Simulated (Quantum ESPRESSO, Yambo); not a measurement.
# LiTaO3 (R3c): G0W0 with Yambo, start to end, part 2 of 3

Aim: the G0W0 gap of LiTaO3 (R3c) on LDA, step by step.

Quantum ESPRESSO 7.5 and Yambo 5.3.0; LDA and many-body steps on it, plane waves. Known limits of the many-body steps: not at the basis limit; no spin-orbit coupling.

So far. Step 2 (Ground state): The gap is indirect, with the least direct gap 0.02 eV higher.

## 3. Bands along the symmetry lines

Level of this step: DFT, LDA, plane waves, norm-conserving pseudopotentials (Quantum ESPRESSO).

The cheap functional maps the bands first; the places of the edges decide which points the dearer methods must see.

The input, pw.in:

```
&control
  calculation = 'bands'
  prefix = 'x'
  outdir = 'o'
  pseudo_dir = 'pseudo'
/
&system
  ibrav = 0
  nat = 10
  ntyp = 3
  ecutwfc = 72.0
  nbnd = 40
  force_symmorphic = .true.
/
&electrons
  conv_thr = 1e-9
  electron_maxstep = 80
  diago_full_acc = .true.
  diago_thr_init = 5e-6
/
ATOMIC_SPECIES
  Li 6.94 Li.upf
  Ta 180.95 Ta.upf
  O 15.999 O.upf
CELL_PARAMETERS angstrom
  2.5770000000 1.4878316437 4.5943333333
  -2.5770000000 1.4878316437 4.5943333333
  -0.0000000000 -2.9756632874 4.5943333333
ATOMIC_POSITIONS crystal
  Li 0.2808000000 0.2808000000 0.2808000000
  Li 0.7808000000 0.7808000000 0.7808000000
  Ta 0.0009000000 0.0009000000 0.0009000000
  Ta 0.5009000000 0.5009000000 0.5009000000
  O 0.1192700000 0.3637000000 0.7264300000
  O 0.7264300000 0.1192700000 0.3637000000
  O 0.3637000000 0.7264300000 0.1192700000
  O 0.2264300000 0.8637000000 0.6192700000
  O 0.8637000000 0.6192700000 0.2264300000
  O 0.6192700000 0.2264300000 0.8637000000
K_POINTS crystal
  59
  0.00000000 0.00000000 0.00000000 1
  -0.06250000 -0.06250000 -0.06250000 1
  -0.12500000 -0.12500000 -0.12500000 1
  -0.18750000 -0.18750000 -0.18750000 1
  -0.25000000 -0.25000000 -0.25000000 1
  -0.31250000 -0.31250000 -0.31250000 1
  -0.37500000 -0.37500000 -0.37500000 1
  -0.43750000 -0.43750000 -0.43750000 1
  -0.50000000 -0.50000000 -0.50000000 1
  -0.50000000 -0.46707273 -0.53292727 1
  -0.50000000 -0.43414546 -0.56585454 1
  -0.50000000 -0.40121818 -0.59878182 1
  -0.50000000 -0.36829091 -0.63170909 1
  -0.50000000 -0.33536364 -0.66463636 1
  -0.50000000 -0.30243636 -0.69756363 1
  -0.50000000 -0.26950909 -0.73049091 1
  -0.50000000 -0.23658182 -0.76341818 1
  -0.23658182 0.23658182 -0.50000000 1
  -0.20700909 0.20700909 -0.50000000 1
  -0.17743636 0.17743636 -0.50000000 1
  -0.14786364 0.14786364 -0.50000000 1
  -0.11829091 0.11829091 -0.50000000 1
  -0.08871818 0.08871818 -0.50000000 1
  -0.05914546 0.05914546 -0.50000000 1
  -0.02957273 0.02957273 -0.50000000 1
  0.00000000 0.00000000 -0.50000000 1
  0.00000000 0.00000000 -0.43750000 1
  0.00000000 0.00000000 -0.37500000 1
  0.00000000 0.00000000 -0.31250000 1
  0.00000000 0.00000000 -0.25000000 1
  0.00000000 0.00000000 -0.18750000 1
  0.00000000 0.00000000 -0.12500000 1
  0.00000000 0.00000000 -0.06250000 1
  0.00000000 0.00000000 0.00000000 1
  0.00000000 0.04603636 -0.04603636 1
  0.00000000 0.09207273 -0.09207273 1
  0.00000000 0.13810909 -0.13810909 1
  0.00000000 0.18414546 -0.18414546 1
  0.00000000 0.23018182 -0.23018182 1
  0.00000000 0.27621818 -0.27621818 1
  0.00000000 0.32225455 -0.32225455 1
  -0.00000000 0.36829091 -0.36829091 1
  -0.36829091 0.00000000 -0.63170909 1
  -0.38475455 0.00000000 -0.61524545 1
  -0.40121818 0.00000000 -0.59878182 1
  -0.41768182 0.00000000 -0.58231818 1
  -0.43414546 0.00000000 -0.56585454 1
  -0.45060909 0.00000000 -0.54939091 1
  -0.46707273 0.00000000 -0.53292727 1
  -0.48353636 0.00000000 -0.51646364 1
  -0.50000000 0.00000000 -0.50000000 1
  -0.43750000 0.00000000 -0.43750000 1
  -0.37500000 0.00000000 -0.37500000 1
  -0.31250000 0.00000000 -0.31250000 1
  -0.25000000 0.00000000 -0.25000000 1
  -0.18750000 0.00000000 -0.18750000 1
  -0.12500000 0.00000000 -0.12500000 1
  -0.06250000 0.00000000 -0.06250000 1
  0.00000000 0.00000000 0.00000000 1
```

Launch:

```console
$ OMP_NUM_THREADS=1 mpirun -n 4 pw.x -nk 4 -in pw.in > pw.out
```

What it wrote:

```text
[banner, memory and clock lines left out]
Program PWSCF v.7.5 starts

     Atomic positions and unit cell read from directory:
     o/x.save/

     Message from routine setup:
     using ibrav=0 with symmetry is DISCOURAGED, use correct ibrav instead

     G-vector sticks info

     bravais-lattice index     =            0
     lattice parameter (alat)  =      10.3440  a.u.
     unit-cell volume          =     713.2447 (a.u.)^3
     number of atoms/cell      =           10
     number of atomic types    =            3
     number of electrons       =        68.00
     number of Kohn-Sham states=           40
     kinetic-energy cutoff     =      72.0000  Ry
     charge density cutoff     =     288.0000  Ry
     Exchange-correlation= SLA  PW   NOGX NOGC
                           (   1   4   0   0   0   0   0)

     celldm(1)=  10.343980  celldm(2)=   0.000000  celldm(3)=   0.000000
     celldm(4)=   0.000000  celldm(5)=   0.000000  celldm(6)=   0.000000

     crystal axes: (cart. coord. in units of alat)
               a(1) = (   0.470788   0.271810   0.839332 )
               a(2) = (  -0.470788   0.271810   0.839332 )
               a(3) = (  -0.000000  -0.543619   0.839332 )

     reciprocal axes: (cart. coord. in units 2 pi/alat)
               b(1) = (  1.062049  0.613174  0.397141 )
               b(2) = ( -1.062049  0.613174  0.397141 )
               b(3) = (  0.000000 -1.226348  0.397141 )
     Pseudo is Norm-conserving, Zval =  3.0
     Generated using ONCVPSP code by D. R. Hamann
     Using radial grid of 1944 points,  4 beta functions with:
     Pseudo is Norm-conserving + core correction, Zval = 13.0
     Generated using ONCVPSP code by D. R. Hamann
     Using radial grid of 1432 points,  8 beta functions with:
     Pseudo is Norm-conserving + core correction, Zval =  6.0
     Generated using ONCVPSP code by D. R. Hamann
     Using radial grid of  926 points,  5 beta functions with:
     Li                3.00     6.94000     Li( 1.00)
     Ta               13.00   180.95000     Ta( 1.00)
     O                 6.00    15.99900     O ( 1.00)

      3 Sym. Ops. (no inversion) found

   Cartesian axes

     site n.     atom                  positions (alat units)
         1        Li     tau(   1) = (  -0.0000000   0.0000000   0.7070531  )
         2        Li     tau(   2) = (   0.0000000  -0.0000000   1.9660509  )
         3        Ta     tau(   3) = (  -0.0000000  -0.0000000   0.0022662  )
         4        Ta     tau(   4) = (  -0.0000000  -0.0000000   1.2612639  )
         5        O      tau(   5) = (  -0.1150748  -0.2636255   1.0150879  )
         6        O      tau(   6) = (   0.2858438   0.0321551   1.0150879  )
         7        O      tau(   7) = (  -0.1707690   0.2314704   1.0150879  )
         8        O      tau(   8) = (  -0.3000192  -0.0403393   1.4347538  )
         9        O      tau(   9) = (   0.1150748   0.2799939   1.4347538  )
        10        O      tau(  10) = (   0.1849445  -0.2396546   1.4347538  )

     number of k points=    59
                       cart. coord. in units 2pi/alat
        k(    1) = (   0.0000000   0.0000000   0.0000000), wk =   0.0338983
        k(    2) = (   0.0000000   0.0000000  -0.0744640), wk =   0.0338983
        k(    3) = (   0.0000000   0.0000000  -0.1489280), wk =   0.0338983
[...]
[... 47 further rows ...]
        k(   58) = (  -0.0663780   0.0383234  -0.0496427), wk =   0.0338983
        k(   59) = (   0.0000000   0.0000000   0.0000000), wk =   0.0338983

     Dense  grid:    58865 G-vectors     FFT dimensions: (  60,  60,  60)

     The potential is recalculated from file :
     o/x.save/charge-density

     Starting wfcs are   48 randomized atomic wfcs

     Band Structure Calculation

     End of band structure calculation

          k = 0.0000 0.0000 0.0000 (  7325 PWs)   bands (ev):

   -59.6502 -59.6456 -34.2618 -34.2586 -26.3179 -26.3179 -26.2823 -26.2061
   -26.2061 -26.1505  -9.8694  -8.9269  -8.9269  -7.9242  -7.7665  -7.7665
     2.4064   2.5003   2.5003   2.8406   2.8406   3.1263   4.8557   4.8557
[...]
k = 0.0000 0.0000-0.0745 (  7328 PWs)   bands (ev):

[...]
k = 0.0000 0.0000-0.1489 (  7346 PWs)   bands (ev):

[...]
k = 0.0000-0.0000-0.2234 (  7337 PWs)   bands (ev):

[...]
k = 0.0000 0.0000-0.2979 (  7337 PWs)   bands (ev):

[...]
k =-0.0000 0.0000-0.3723 (  7359 PWs)   bands (ev):

[...]
k = 0.0000-0.0000-0.4468 (  7380 PWs)   bands (ev):

[...]
k =-0.0350 0.0606-0.5957 (  7370 PWs)   bands (ev):

[...]
k =-0.0699 0.1211-0.5957 (  7364 PWs)   bands (ev):

[...]
k = 0.0000 0.1533-0.0496 (  7321 PWs)   bands (ev):

[...]
k = 0.0000 0.0766-0.0248 (  7323 PWs)   bands (ev):

[...]
k = 0.0000 0.0000 0.0000 (  7325 PWs)   bands (ev):

[...]
k =-0.0489 0.0847 0.0000 (  7331 PWs)   bands (ev):

[...]
k =-0.3911 0.6775 0.0000 (  7351 PWs)   bands (ev):

[...]
k =-0.1328 0.0766-0.0993 (  7328 PWs)   bands (ev):

[...]
k =-0.0664 0.0383-0.0496 (  7325 PWs)   bands (ev):

[...]
k = 0.0000 0.0000 0.0000 (  7325 PWs)   bands (ev):

[...]
5.0335   5.8805   6.4209   6.5175   6.5175   6.7090   6.7090   6.8147
     7.1769   7.1769  10.9939  10.9939  11.3435  13.0768  13.0769  13.6174

     XML data file, pseudopotentials, collected wavefunctions
```

Wall time 28 s (4 MPI ranks of Arm Neoverse V1, shared host); peak memory 0.41 GiB; 1.8 min of CPU time.

This step gave:

| Item | Value |
| --- | --- |
| gap | 3.798 eV |
| k of the valence top | -0.125, -0.125, -0.125 |
| k of the conduction bottom | 0, 0, 0 |
| least direct gap | 3.817 eV |

The gap is 3.798 eV, +0.002 eV from the run before at this level.

Electronic bands along the path, in eV, zero at the top of the highest filled band:

```csv
point,band 31,band 32,band 33,band 34,band 35,band 36,band 37,band 38
Γ,-0.49,-0.38,-0.02,-0.02,3.80,3.80,4.15,5.88
halfway,-0.53,-0.53,-0.02,-0.02,4.42,4.42,4.46,5.98
T,-0.30,-0.30,-0.30,-0.30,5.17,5.17,5.47,5.47
halfway,-0.58,-0.58,-0.29,-0.29,4.76,4.76,5.35,5.35
H2,-0.70,-0.70,-0.31,-0.31,4.36,4.36,5.22,5.22
jump to H0,-0.70,-0.70,-0.31,-0.31,4.36,4.36,5.22,5.22
halfway,-0.48,-0.48,-0.21,-0.21,4.36,4.36,5.28,5.28
L,-0.35,-0.35,-0.24,-0.24,4.60,4.60,5.27,5.27
halfway,-0.41,-0.36,-0.18,-0.07,4.08,4.11,4.53,5.78
Γ,-0.49,-0.38,-0.02,-0.02,3.80,3.80,4.15,5.88
halfway,-0.45,-0.35,-0.29,-0.03,4.13,4.40,4.55,5.47
S0,-0.84,-0.52,-0.44,-0.15,4.00,4.53,5.20,5.26
jump to S2,-0.84,-0.52,-0.44,-0.15,4.00,4.53,5.20,5.26
halfway,-0.85,-0.65,-0.42,-0.20,3.87,4.52,5.16,5.22
F,-0.89,-0.58,-0.45,-0.26,3.86,4.51,5.12,5.19
halfway,-0.58,-0.40,-0.21,-0.10,3.89,4.52,4.71,5.32
Γ,-0.49,-0.38,-0.02,-0.02,3.80,3.80,4.15,5.88
```

## 4. Empty states on the mesh, 4×4×4 mesh, 189 bands

The sums over transitions need many empty states on a uniform mesh; this step solves for them.

The input, pw.in:

```
&control
  calculation = 'nscf'
  prefix = 'x'
  outdir = 'o'
  pseudo_dir = 'pseudo'
/
&system
  ibrav = 0
  nat = 10
  ntyp = 3
  ecutwfc = 72.0
  nbnd = 189
  force_symmorphic = .true.
/
&electrons
  conv_thr = 1e-9
  electron_maxstep = 80
  diago_full_acc = .true.
  diago_thr_init = 5e-6
/
ATOMIC_SPECIES
  Li 6.94 Li.upf
  Ta 180.95 Ta.upf
  O 15.999 O.upf
CELL_PARAMETERS angstrom
  2.5770000000 1.4878316437 4.5943333333
  -2.5770000000 1.4878316437 4.5943333333
  -0.0000000000 -2.9756632874 4.5943333333
ATOMIC_POSITIONS crystal
  Li 0.2808000000 0.2808000000 0.2808000000
  Li 0.7808000000 0.7808000000 0.7808000000
  Ta 0.0009000000 0.0009000000 0.0009000000
  Ta 0.5009000000 0.5009000000 0.5009000000
  O 0.1192700000 0.3637000000 0.7264300000
  O 0.7264300000 0.1192700000 0.3637000000
  O 0.3637000000 0.7264300000 0.1192700000
  O 0.2264300000 0.8637000000 0.6192700000
  O 0.8637000000 0.6192700000 0.2264300000
  O 0.6192700000 0.2264300000 0.8637000000
K_POINTS automatic
  4 4 4 0 0 0
```

What it wrote:

```text
[banner, memory and clock lines left out]
Program PWSCF v.7.5 starts

     Atomic positions and unit cell read from directory:
     o/x.save/

     Message from routine setup:
     using ibrav=0 with symmetry is DISCOURAGED, use correct ibrav instead

     G-vector sticks info

     bravais-lattice index     =            0
     lattice parameter (alat)  =      10.3440  a.u.
     unit-cell volume          =     713.2447 (a.u.)^3
     number of atoms/cell      =           10
     number of atomic types    =            3
     number of electrons       =        68.00
     number of Kohn-Sham states=          189
     kinetic-energy cutoff     =      72.0000  Ry
     charge density cutoff     =     288.0000  Ry
     Exchange-correlation= SLA  PW   NOGX NOGC
                           (   1   4   0   0   0   0   0)

     celldm(1)=  10.343980  celldm(2)=   0.000000  celldm(3)=   0.000000
     celldm(4)=   0.000000  celldm(5)=   0.000000  celldm(6)=   0.000000

     crystal axes: (cart. coord. in units of alat)
               a(1) = (   0.470788   0.271810   0.839332 )
               a(2) = (  -0.470788   0.271810   0.839332 )
               a(3) = (  -0.000000  -0.543619   0.839332 )

     reciprocal axes: (cart. coord. in units 2 pi/alat)
               b(1) = (  1.062049  0.613174  0.397141 )
               b(2) = ( -1.062049  0.613174  0.397141 )
               b(3) = (  0.000000 -1.226348  0.397141 )
     Pseudo is Norm-conserving, Zval =  3.0
     Generated using ONCVPSP code by D. R. Hamann
     Using radial grid of 1944 points,  4 beta functions with:
     Pseudo is Norm-conserving + core correction, Zval = 13.0
     Generated using ONCVPSP code by D. R. Hamann
     Using radial grid of 1432 points,  8 beta functions with:
     Pseudo is Norm-conserving + core correction, Zval =  6.0
     Generated using ONCVPSP code by D. R. Hamann
     Using radial grid of  926 points,  5 beta functions with:
     Li                3.00     6.94000     Li( 1.00)
     Ta               13.00   180.95000     Ta( 1.00)
     O                 6.00    15.99900     O ( 1.00)

      3 Sym. Ops. (no inversion) found

   Cartesian axes

     site n.     atom                  positions (alat units)
         1        Li     tau(   1) = (  -0.0000000   0.0000000   0.7070531  )
         2        Li     tau(   2) = (   0.0000000  -0.0000000   1.9660509  )
         3        Ta     tau(   3) = (  -0.0000000  -0.0000000   0.0022662  )
         4        Ta     tau(   4) = (  -0.0000000  -0.0000000   1.2612639  )
         5        O      tau(   5) = (  -0.1150748  -0.2636255   1.0150879  )
         6        O      tau(   6) = (   0.2858438   0.0321551   1.0150879  )
         7        O      tau(   7) = (  -0.1707690   0.2314704   1.0150879  )
         8        O      tau(   8) = (  -0.3000192  -0.0403393   1.4347538  )
         9        O      tau(   9) = (   0.1150748   0.2799939   1.4347538  )
        10        O      tau(  10) = (   0.1849445  -0.2396546   1.4347538  )

     number of k points=    14
                       cart. coord. in units 2pi/alat
        k(    1) = (   0.0000000   0.0000000   0.0000000), wk =   0.0312500
        k(    2) = (   0.0000000  -0.3065870   0.0992853), wk =   0.1875000
        k(    3) = (   0.0000000   0.6131741  -0.1985707), wk =   0.0937500
[...]
k(   13) = (   0.0000000   0.0000000  -0.5957120), wk =   0.0312500
        k(   14) = (  -0.2655122  -0.7664676   0.0992853), wk =   0.1875000

     Dense  grid:    58865 G-vectors     FFT dimensions: (  60,  60,  60)

     The potential is recalculated from file :
     o/x.save/charge-density

     Starting wfcs are   48 randomized atomic wfcs +  141 random wfcs

     Band Structure Calculation

     End of band structure calculation

          k = 0.0000 0.0000 0.0000 (  7325 PWs)   bands (ev):

   -59.6502 -59.6456 -34.2618 -34.2586 -26.3179 -26.3179 -26.2823 -26.2061
   -26.2061 -26.1505  -9.8694  -8.9269  -8.9269  -7.9242  -7.7665  -7.7665
     2.4064   2.5003   2.5003   2.8406   2.8406   3.1263   4.8557   4.8557
[...]
[... 12 further rows ...]
[...]
74.6788  74.6788  75.6394  75.6394  75.8670

          k = 0.0000-0.3066 0.0993 (  7343 PWs)   bands (ev):

[...]
[... 12 further rows ...]
[...]
74.4761  74.7955  75.0663  75.4471  75.5555

          k = 0.0000 0.6132-0.1986 (  7372 PWs)   bands (ev):

[...]
33.6949  33.6949  34.4207  34.4207  35.0821  35.0821  36.6815  36.6815
     [... 12 further rows ...]
    71.5855  71.5855  72.2561  72.2561  72.5931  72.5931  73.2495  73.2495
    74.0018  74.0018  74.3330  74.3330  75.3440

          k =-0.2655-0.1533 0.1986 (  7351 PWs)   bands (ev):

     [... further k-points ...]

     highest occupied, lowest unoccupied level (ev):     7.1769   10.9939

     XML data file, pseudopotentials, collected wavefunctions
```

Run time: 66 s. Hardware: 4 MPI ranks; peak memory 0.76 GiB.

This step gave:

| Item | Value |
| --- | --- |
| gap | 3.817 eV |
| k of the valence top | 0, 0, 0 |
| k of the conduction bottom | 0, 0, 0 |
| least direct gap | 3.817 eV |
| k points computed | 14 |
| lowest point of the top converged band, above the valence top | 67.3366 eV |

On this mesh the gap is 3.817 eV.

(Continued in part 3 of 3.)

[Paths, hosts, dates, memory and timing lines, banners, echoed tables and standing remarks are left out of the program output.]

[Logs are printed without paths, hosts, clocks, repeated set-up lines and the standing remarks that a program may print on its own settings, such as how far it seeks lower states.]

[Runs of the session that timed out or met a known fault of the program may be left out.]

[Hosts, paths, dates, database ids (printed as entryN), source tags and the programs' standing remarks are cut or masked in the printed files.]
